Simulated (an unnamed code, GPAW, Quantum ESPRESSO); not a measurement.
# Bands by layer and vacuum level of the (010) face of P (16-atom slab)

Aim: the bands that angle-resolved photoemission would see on the (010) face of P (16-atom slab), and the vacuum level.

What experiments report for this system:
- Relaxation, buckling: height difference between P1 and P2 top surface atoms: 0.05 Å (photoelectron diffraction; cleaved commercial single crystal in vacuum; uncertainty equals the value, consistent with zero; only subtle R-factor improvement, several local minima). “Surface Structure Determination of Black Phosphorus Using Photoelectron Diffraction”, 2015, arxiv:1511.02668.

Main program and level: unnamed code, Quantum ESPRESSO 7.5 and GPAW 26.7.0; DFT, PBEsol, plane-wave PAW, default files, scalar-relativistic, in the first sound run; inputs show where later runs differ.

## (1) Set-up

Symmetry: Cmce, No. 64, orthorhombic system. The conventional cell has a = 3.316 Å, b = 10.484 Å, c = 4.379 Å, α = 90.00°, β = 90.00°, γ = 90.00°. Nearest to P lie 3 P at 2.22 to 2.24 Å.

## (2) The crystal that the slab is cut from

The crystal itself, as given and without relaxation, is the reference for what the surface changes.

The input, input.yaml:

```yaml
crystal:
  lattice:
    - [1.6582, -5.242, 0.0]
    - [1.6582, 5.242, 0.0]
    - [0.0, 0.0, 4.3793]
  atoms:
    - { symbol: P, position: [0.39838, 0.60162, 0.41932] }
    - { symbol: P, position: [0.10162, 0.89838, 0.91932] }
    - { symbol: P, position: [0.60162, 0.39838, 0.58068] }
    - { symbol: P, position: [0.89838, 0.10162, 0.08068] }
kpoints:
  mp_grid: { grid: [8, 8, 6] }
scf:
  occupations: { method: fermi_dirac, width: 0.02 }
  n_extra_bands: 4
hamiltonian:
  xc: pbesol
  pseudopotentials: { kind: paw }
output:
  forces: true
  stress: true
```

Launch:

```sh
dft run input.yaml --threads 8 --pin off --max-ram 22528MiB --backend cpu --events-out ev --progress --plain --runs-dir out
```

Numbers of over 12 decimals in the logs are rounded to 6 here.

Log:

```text
scf.n_extra_bands = 4 over 10 filled bands (N_el = 20.0): the run solves 14 bands
Engine: dft, aarch64-unknown-linux-gnu
Pseudopotentials: kind: paw
Pseudopotential: P, paw, valence charge 5, recommended cutoff 420 eV (normal), P.paw
Functional definition: PBEsol
  exchange = pbesol_x
  correlation = pbesol_c
Crystal: 4 atoms, lattice volume = 76.132 Å³
Basis set: ecut = 420 eV, 1491 PW (Γ), exchange–correlation on 80×80×60 points (8 copies of the dense FFT grid, shifted against one another)
Bands: 14, of which v1, the nominal top of the filled ones, is band 10 counted from 1 (9 counted from 0)
Symmetry: 8 space group operations
Space group: Cmce (ITA 64), of the structure as read, at distance tolerance 4.2e-5 Å
k-points: 84 of 384
Non-local potential: P, projectors of the file, l = 0: 2, l = 1: 2, l = 2: 2
PAW form: soft (Blöchl's): semilocal exchange-correlation on the pseudo side does not see the compensation charge
PAW frozen core: P, regenerated for the run's functional, and the local potential with it (the file was generated under x = pbe(κ = 0.804, μ = 0.219515), c = pbe(β = 0.066725))
PAW one-centre angular grid: P, 110 points (default); XC on 64 Gauss nodes
Initial density: superposition of atomic densities (neutral atoms: chi_scale 0, normalization atom), corrected by the library's trained network
Initial wavefunctions: pseudopotential atomic-orbital guess
Functional: x = pbesol(κ = 0.804, μ = 0.123457), c = pbesol(β = 0.046)
SCF iter   1: F=—  HF=-2960.124176 eV  |F-HF|=—  |Δ(HF+E_count)|=         —  Δρ=3.58e-3  dr2=9.54e-3  ethr=1.77e-3  ⟨swp⟩=8.4  Hψ=9120  notcnv=0
preconditioner: auto → Kerker (q_TF=auto, 2.183 Å⁻¹)  [metal: Δε(μ)=0.032 eV  Ē_g=8.879 eV  σ=0.020 eV  W_gap=0.37  n_scr=12 (ndim 8)  ℏωp=19.0 eV  f_vac=0.000  D(μ)=0.32/eV (n_scr^D=0)]
SCF iter   2: F=—  HF=-2960.122603 eV  |F-HF|=—  |Δ(HF+E_count)|=   1.57e-3  Δρ=2.18e-3  dr2=3.66e-3  ethr=4.77e-5  ⟨swp⟩=2.6  Hψ=2688  notcnv=0
SCF iter   3: F=—  HF=-2960.122052 eV  |F-HF|=—  |Δ(HF+E_count)|=   5.51e-4  Δρ=3.25e-4  dr2=1.65e-4  ethr=1.83e-5  ⟨swp⟩=2.8  Hψ=2343  notcnv=0
SCF iter   4: F=—  HF=-2960.122036 eV  |F-HF|=—  |Δ(HF+E_count)|=   1.59e-5  Δρ=1.69e-4  dr2=5.33e-5  ethr=8.27e-7  ⟨swp⟩=2.3  Hψ=1659  notcnv=0
SCF iter   5: F=—  HF=-2960.122032 eV  |F-HF|=—  |Δ(HF+E_count)|=   4.36e-6  Δρ=3.54e-5  dr2=1.46e-6  ethr=2.66e-7  ⟨swp⟩=2.0  Hψ=1755  notcnv=0
SCF iter   6: F=—  HF=-2960.122032 eV  |F-HF|=—  |Δ(HF+E_count)|=   2.08e-7  Δρ=9.84e-6  dr2=1.26e-7  ethr=7.29e-9  ⟨swp⟩=2.6  Hψ=1965  notcnv=0
SCF iter   7: F=-2960.122032 eV  HF=-2960.122032 eV  |F-HF|=1.80e-9  |Δ(HF+E_count)|=   5.10e-9  Δρ=2.81e-6  dr2=6.98e-9  ethr=5.00e-10  ⟨swp⟩=5.0  Hψ=4395  notcnv=0
SCF 1 converged in 7 iterations: F = -2960.122032 eV  dr2 = 6.98e-9
  greatest PAW one-centre occupation: 0.807 electrons in one spin orbital (limit 2), on the P atom at site 3 (counted from 0), in its partial waves of l = 0
SCF converged after 7 iterations
Free energy (F): -2960.122032 eV
Harris-Foulkes:  -2960.122032 eV  (|F-HF|=1.80e-9)
Internal energy: -2960.121711 eV  (E = F + TS)
E sigma→0 (E₀):  -2960.121871 eV
Entropy (-TS):   -0.000321 eV (-0.080 meV/atom)
Fermi energy:    7.641408 eV
--- Per-component energies (eV) ---
  E_band       = 15.792779
  E_kinetic    = 279.730754
  E_local      = -276.386337  (includes V_loc(G=0)·N_el)
  E_nonlocal   = 136.257560
  E_hartree    = 74.269636
  E_xc         = -243.244060
  E_vxc        = -241.795908  (∫ρ·V_xc dr)
  E_paw        = -2216.430796  (= ΣΔE_a)
  E_vpaw       = -30.553301  (= ΣTr[D̂ρ^β])
  E_aug_tail   = 0.000012  (compensation charges beyond the density's cutoff)
  E_ewald      = -714.502864
  E_core_change = 0.184384  (= ΣΔE_core)
  E_smearing   = -0.000321  (= −TS)
  E_closure    = 0.000000  (closes the sum)
  Σ components = -2960.122032   (vs F -2960.122032, Δ=0.00e0)
--- Forces (eV/Å), atoms counted from 1 ---
  atom   1  P      0.00000000     0.07260321     0.05698648
  atom   2  P      0.00000000    -0.07260321     0.05698648
  atom   3  P      0.00000000    -0.07260321    -0.05698648
  atom   4  P      0.00000000     0.07260321    -0.05698648
  max |Σ_I F_I| component: 0.00e0 eV/Å
--- Stress (GPa, compression-positive) ---
       -1.466310       0.000000       0.000000
        0.000000      -0.014980      -0.000000
        0.000000      -0.000000      -1.020841
  P = ⅓ Tr σ = -0.8340 GPa (-8.340 kbar)
```

It took 0.81 s on 8 threads of Arm Neoverse V2, shared host; peak memory 0.42 GiB; 4.8 s of CPU time.

Reading the cycles: dr2 is the Hartree energy of the density residual (eV), the measure of convergence; HF is the Harris–Foulkes estimate of the energy, which meets the free energy F at convergence.

This step gave:

- free energy: -2960.1220 eV
- energy at zero smearing: -2960.1219 eV
- Fermi energy: 7.641 eV
- gap by band count: 0.05234 eV
- symmetry operations: 8
- pressure: -0.8340 GPa

The run ends at a pressure of -0.83 GPa, with forces up to 0.092 eV/Å.

## (3) Relaxing the atoms

System of this step: P. The cell holds 16 atoms: 16 P. Cell: a = 3.316 Å, b = 4.379 Å, c = 30.857 Å, α = 90.0°, β = 90.0°, γ = 90.0°. It derives from P. How the cell was made: stoichiometric; both faces alike. Regions: L1, 2 atoms (2 P); L2, 2 atoms (2 P); L3, 2 atoms (2 P); mid, 4 atoms (4 P); rest, 6 atoms (6 P). Vacuum lies along c.

Levels and vacuum steps follow bond lengths, so the atoms are relaxed first. 4 atoms are held to stand for the bulk.

The input, input.yaml:

```yaml
crystal:
  lattice:
    - [3.3164, 0.0, 0.0]
    - [0.0, 4.3793, 0.0]
    - [0.0, 0.0, 30.85676816]
  atoms:
    - { symbol: P, position: [1.0, 0.91932, 0.789349294] }
    - { symbol: P, position: [0.5, 0.58068, 0.789349294] }
    - { symbol: P, position: [0.5, 0.41932, 0.720295784] }
    - { symbol: P, position: [1.0, 0.08068, 0.720295784] }
    - { symbol: P, position: [0.5, 0.91932, 0.619467601] }
    - { symbol: P, position: [1.0, 0.58068, 0.619467601] }
    - { symbol: P, position: [1.0, 0.41932, 0.550414091] }
    - { symbol: P, position: [0.5, 0.08068, 0.550414091] }
    - { symbol: P, position: [1.0, 0.91932, 0.449585909] }
    - { symbol: P, position: [0.5, 0.58068, 0.449585909] }
    - { symbol: P, position: [0.5, 0.41932, 0.380532399] }
    - { symbol: P, position: [1.0, 0.08068, 0.380532399] }
    - { symbol: P, position: [0.5, 0.91932, 0.279704216] }
    - { symbol: P, position: [1.0, 0.58068, 0.279704216] }
    - { symbol: P, position: [1.0, 0.41932, 0.210650706] }
    - { symbol: P, position: [0.5, 0.08068, 0.210650706] }
kpoints:
  mp_grid: { grid: [6, 6, 1] }
scf:
  occupations: { method: fermi_dirac, width: 0.02 }
  n_extra_bands: 13
hamiltonian:
  xc: pbesol
  pseudopotentials: { kind: paw }
output:
  forces: true
  write_potential: true
  volumetric_format: []
relax:
  f_tol: 0.03
  max_steps: 45
  constraints: [{ sites: [6, 7, 8, 9] }]
```

Log:

```text
[...]
Crystal: 16 atoms, lattice volume = 448.149 Å³
Basis set: ecut = 420 eV, 8807 PW (Γ), exchange–correlation on 48×60×432 points (8 copies of the dense FFT grid, shifted against one another)
Bands: 53, of which v1, the nominal top of the filled ones, is band 40 counted from 1 (39 counted from 0)
Symmetry: 8 space group operations
[...]
k-points: 16 of 36
[...]
SCF iter   1: F=—  HF=-11840.290763 eV  |F-HF|=—  |Δ(HF+E_count)|=         —  Δρ=3.13e-3  dr2=2.10e-1  ethr=1.77e-3  ⟨swp⟩=11.4  Hψ=5128  notcnv=0  defer=4
[...]
SCF iter   6: F=-11840.269012 eV  HF=-11840.269017 eV  |F-HF|=4.32e-6  |Δ(HF+E_count)|=   6.46e-6  Δρ=1.89e-5  dr2=5.69e-6  ethr=2.81e-8  ⟨swp⟩=13.9  Hψ=8886  notcnv=0
SCF 1 converged in 6 iterations: F = -11840.269012 eV  dr2 = 5.69e-6
[...]
relax step   1: F+E_penalty+E_count = -11840.26901231 eV  Δ(F+E_penalty+E_count) = +0.000e0 eV  max|allowed force component| = 8.756e-2 eV/Å  Δτ_max = 0.0000 Å  (6 SCF iters, dr2 threshold 2.25e-5 eV, accepted)
[...]
iter 1 solved again at ethr=3.22e-4 eV; its pass at ethr=3.10e-3 eV (dr2=2.58e-1 eV) is discarded
[...]
SCF iter  10: F=-11840.275921 eV  HF=-11840.275922 eV  |F-HF|=8.18e-9  |Δ(HF+E_count)|=   3.12e-8  Δρ=9.77e-7  dr2=1.01e-8  ethr=1.25e-10  ⟨swp⟩=10.9  Hψ=6304  notcnv=0
SCF 2 converged in 10 iterations: F = -11840.275921 eV  dr2 = 1.01e-8
[...]
relax step   2: F+E_penalty+E_count = -11840.27592150 eV  Δ(F+E_penalty+E_count) = -6.909e-3 eV  max|allowed force component| = 5.751e-2 eV/Å  Δτ_max = 0.1910 Å  (10 SCF iters, accepted)
SCF iter   1: F=—  HF=-11840.291404 eV  |F-HF|=—  |Δ(HF+E_count)|=         —  Δρ=4.72e-3  dr2=5.69e-2  ethr=7.04e-4  ⟨swp⟩=5.8  Hψ=2667  notcnv=0  defer=92
[...]
SCF iter   8: F=-11840.280412 eV  HF=-11840.280412 eV  |F-HF|=7.27e-8  |Δ(HF+E_count)|=   1.21e-8  Δρ=2.08e-6  dr2=8.17e-8  ethr=1.25e-10  ⟨swp⟩=11.8  Hψ=6970  notcnv=0
SCF 3 converged in 8 iterations: F = -11840.280412 eV  dr2 = 8.17e-8
relax step   3: F+E_penalty+E_count = -11840.28041178 eV  Δ(F+E_penalty+E_count) = -4.490e-3 eV  max|allowed force component| = 2.261e-2 eV/Å  Δτ_max = 0.0891 Å  (8 SCF iters, accepted)
NSCF: frozen V_eff on 16 k-points
the band table was solved once a step of the walk had ended and its energy, with any forces and stress, was formed, with the checks that follow a solve (5703 applications of the Hamiltonian). They found nothing against the state; the energy, forces and stress were not computed again (output.eigenvalues in the input reference)
WARN: The output density's exchange-correlation potential varies sharply where the density is thin. Do not read a vacuum level from v_tot or v_xc, or from such a field of the output density. On a cell that repeats whose density bears no net charge and no dipole along the vacuum's axis use v_es (v_loc + v_h of the components); under efield.dipole_correction with no amplitude use v_es + v_field, which holds any externa [...]
SCF converged after 8 iterations
Free energy (F): -11840.280412 eV
[...]
Internal energy: -11840.278119 eV  (E = F + TS)
E sigma→0 (E₀):  -11840.279265 eV
Entropy (-TS):   -0.002293 eV (-0.143 meV/atom)
Fermi energy:    3.741068 eV
[...]
--- Forces (eV/Å), atoms counted from 1 ---
  atom   1  P      0.00000000     0.00429161    -0.01025643
  atom   2  P      0.00000000    -0.00429161    -0.01025643
  atom   3  P      0.00000000     0.02260870     0.00296195
  atom   4  P      0.00000000    -0.02260870     0.00296195
  atom   5  P     -0.00000000     0.01797380     0.01243851
  atom   6  P     -0.00000000    -0.01797380     0.01243851
  atom   7  P     -0.00000000     0.05533898    -0.04075228
  atom   8  P     -0.00000000    -0.05533898    -0.04075228
  atom   9  P     -0.00000000     0.05533898     0.04075228
  atom  10  P     -0.00000000    -0.05533898     0.04075228
  atom  11  P     -0.00000000     0.01797380    -0.01243851
  atom  12  P     -0.00000000    -0.01797380    -0.01243851
  atom  13  P      0.00000000     0.02260870    -0.00296195
  atom  14  P      0.00000000    -0.02260870    -0.00296195
  atom  15  P      0.00000000     0.00429161     0.01025643
  atom  16  P      0.00000000    -0.00429161     0.01025643
  max |Σ_I F_I| component: 1.39e-16 eV/Å
--- Band table (eV; the first three rows and the last of 16) ---
  k-point 0: bands = [... 36 lower, 2.4492, 2.8854, 3.5052, 3.7670, 3.9112, 4.2276, 4.3237, 4.4332, ... 9 higher]
  k-point 1: bands = [... 36 lower, 2.1365, 2.3491, 2.7114, 3.0419, 4.3331, 4.5810, 4.6970, 4.7436, ... 9 higher]
  k-point 2: bands = [... 36 lower, 2.9945, 3.0379, 3.0801, 3.0855, 4.6822, 4.8053, 4.8537, 4.9178, ... 9 higher]
  k-point 15: bands = [... 36 lower, 1.7824, 1.7824, 1.7824, 1.7824, 5.4383, 5.4383, 5.4383, 5.4383, ... 9 higher]
--- Relaxed structure (3 steps of the walk, 3 accepted, 0 SCFs on fresh bases) ---
  F+E_penalty+E_count = -11840.28041178 eV   max|allowed force component| = 2.261e-2 eV/Å
  atoms:
    - { symbol: P, position: [1.0, 0.919074, 0.786055] }
    - { symbol: P, position: [0.5, 0.580926, 0.786055] }
    - { symbol: P, position: [0.5, 0.419891, 0.716996] }
    - { symbol: P, position: [1.0, 0.080109, 0.716996] }
    - { symbol: P, position: [0.5, 0.919864, 0.619653] }
    - { symbol: P, position: [1.0, 0.580136, 0.619653] }
    - { symbol: P, position: [1.0, 0.41932, 0.550414091] }
    - { symbol: P, position: [0.5, 0.08068, 0.550414091] }
    - { symbol: P, position: [1.0, 0.919320, 0.449585909] }
    - { symbol: P, position: [0.5, 0.58068, 0.449585909] }
    - { symbol: P, position: [0.5, 0.419864, 0.380347] }
    - { symbol: P, position: [1.0, 0.080136, 0.380347] }
    - { symbol: P, position: [0.5, 0.919891, 0.283004] }
    - { symbol: P, position: [1.0, 0.580109, 0.283004] }
    - { symbol: P, position: [1.0, 0.419074, 0.213945] }
    - { symbol: P, position: [0.5, 0.080926, 0.213945] }
```

It took 12 s on 8 threads; peak memory 1.6 GiB.

The steps of the relaxation:

```
step  energy less that of the first step (eV)  largest force component (eV/Å)
   1                                   0.0000                          0.0876
   2                                  -0.0069                          0.0575
   3                                  -0.0114                          0.0226
```

The run keeps the 8 symmetry operations that it works with, so distortions that break them were not tested.

The atoms that moved most (Å):

```
atom     dx      dy      dz  length
  P4  0.000  -0.002  -0.102   0.102
  P3  0.000   0.002  -0.102   0.102
 P14  0.000  -0.002   0.102   0.102
 P13  0.000   0.002   0.102   0.102
 P15  0.000  -0.001   0.102   0.102
 P16  0.000   0.001   0.102   0.102
  P2  0.000   0.001  -0.102   0.102
  P1  0.000  -0.001  -0.102   0.102
```

Numbers from this step:

* free energy: -11840.2804 eV
* energy at zero smearing: -11840.2793 eV
* smearing term TS: 0.002293 eV
* Fermi energy: 3.741 eV
* work function, upper face: 4.462 eV
* work function, lower face: 4.462 eV

The relaxation ends 0.7 meV an atom lower, with a largest force component of 0.023 eV/Å on the free atoms.

(Part 1 of 9 ends here.)

[Logs are printed without paths, hosts, clocks, repeated set-up lines and the standing remarks that a program may print on its own settings, such as how far it seeks lower states.]

[Hosts, paths, dates, database ids (printed as entryN), source tags and the programs' standing remarks are cut or masked in the printed files.]

[Maps of the electrostatic potential energy from the unnamed code leave out the sawtooth potential of an applied field or a dipole correction, so their vacuum need not be flat; work functions include it.]
